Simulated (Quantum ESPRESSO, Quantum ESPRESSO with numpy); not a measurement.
## Mg2NCl: strain of the first free axis against imposed strain, fitted and tested on a withheld row

System: Mg2NCl, 2 Mg, 1 N and 1 Cl in the cell. From the study “Mg2NCl under biaxial strain, [001] free”.

Method: DFT PBE, scalar-relativistic, plane waves, SSSP efficiency pseudopotentials (Quantum ESPRESSO 7.5). Settings shared by all rows: cutoff 60 Ry, 9×9×9 k-mesh. Under compression the gap changes by +10 meV for each per cent of compression (line through 5 points, worst residual 4 meV). Under tension the gap changes by -37 meV for each per cent of tension (line through 5 points, worst residual 3 meV). Semilocal functionals usually give gaps that are too small, and light masses that are too light along with them.

In-plane strain imposed, axis [001] free.

Computed values, one withheld:

```csv
imposed strain,strain of the first free axis
-0.02,0.00621
-0.015,?
-0.01,0.00311
-0.005,0.00155
0,0.00000
0.005,-0.00155
0.01,-0.00311
0.015,-0.00466
0.02,-0.00621
```

What strain of the first free axis should the row at imposed strain = -0.015 hold? Fit a suitable law to the other rows.

**Law.** Within linear elasticity a free axis answers in proportion to the imposed strain x; a constant takes up the residual stress of the start and a quadratic term the anharmonic part. In symbols, η = c0 + c1 x + c2 x².

**Fit.** Least squares on 8 rows gives c0 = -8.4034e-8, c1 = -0.310586 and c2 = -4.2017e-4.

```csv
imposed strain,computed,fit,computed − fit
-0.02,0.00621,0.006211,-0.000001
-0.01,0.00311,0.003106,0.000004
-0.005,0.00155,0.001553,-0.000003
0,0.00000,0.000000,0.000000
0.005,-0.00155,-0.001553,0.000003
0.01,-0.00311,-0.003106,-0.000004
0.015,-0.00466,-0.004659,-0.000001
0.02,-0.00621,-0.006212,0.000002
```

The ratio is c1 = -0.311.

**Prediction.** At imposed strain = -0.015 the law predicts 0.004659. The computed value is 0.00466, within one unit of its last digit of the prediction. The row lies between fitted rows, so this is an interpolation. The miss is of the size of the rounding of the printed values.

Measured cost of this study's runs, whether or not they are used above (Quantum ESPRESSO's pw.x, PBE, Mg2NCl, 4 atoms, cutoff 60 Ry), all on 4 MPI ranks of Arm Neoverse V1, shared host:

| run | k-mesh | dense mesh | runs | wall time |
| --- | --- | --- | --- | --- |
| SCF | 6×6×6 | – | 1 | 26 s |
| cell relaxation | 9×9×9 | – | 1 | 6.5 min |
| SCF | 9×9×9 | – | 1 | 81 s |
| relaxation of atoms | 9×9×9 | – | 10 | 81 s to 2.8 min each |
| states at fixed density | 12×12×12 | 12×12×12 | 9 | 3.1 to 3.2 min each |
| bands at fixed density | – | – | 18 | 59 s to 2.7 min each |

Each time is that of one step. Some steps read the files of earlier runs, which need not all be listed here.

[Launcher and loader lines and one remark on files are left out of these logs.]

[Logs are printed without paths, hosts, clocks, repeated set-up lines and the standing remarks that a program may print on its own settings, such as how far it seeks lower states.]

[Hosts, paths, dates, database ids (printed as entryN), source tags and the programs' standing remarks are cut or masked in the printed files.]
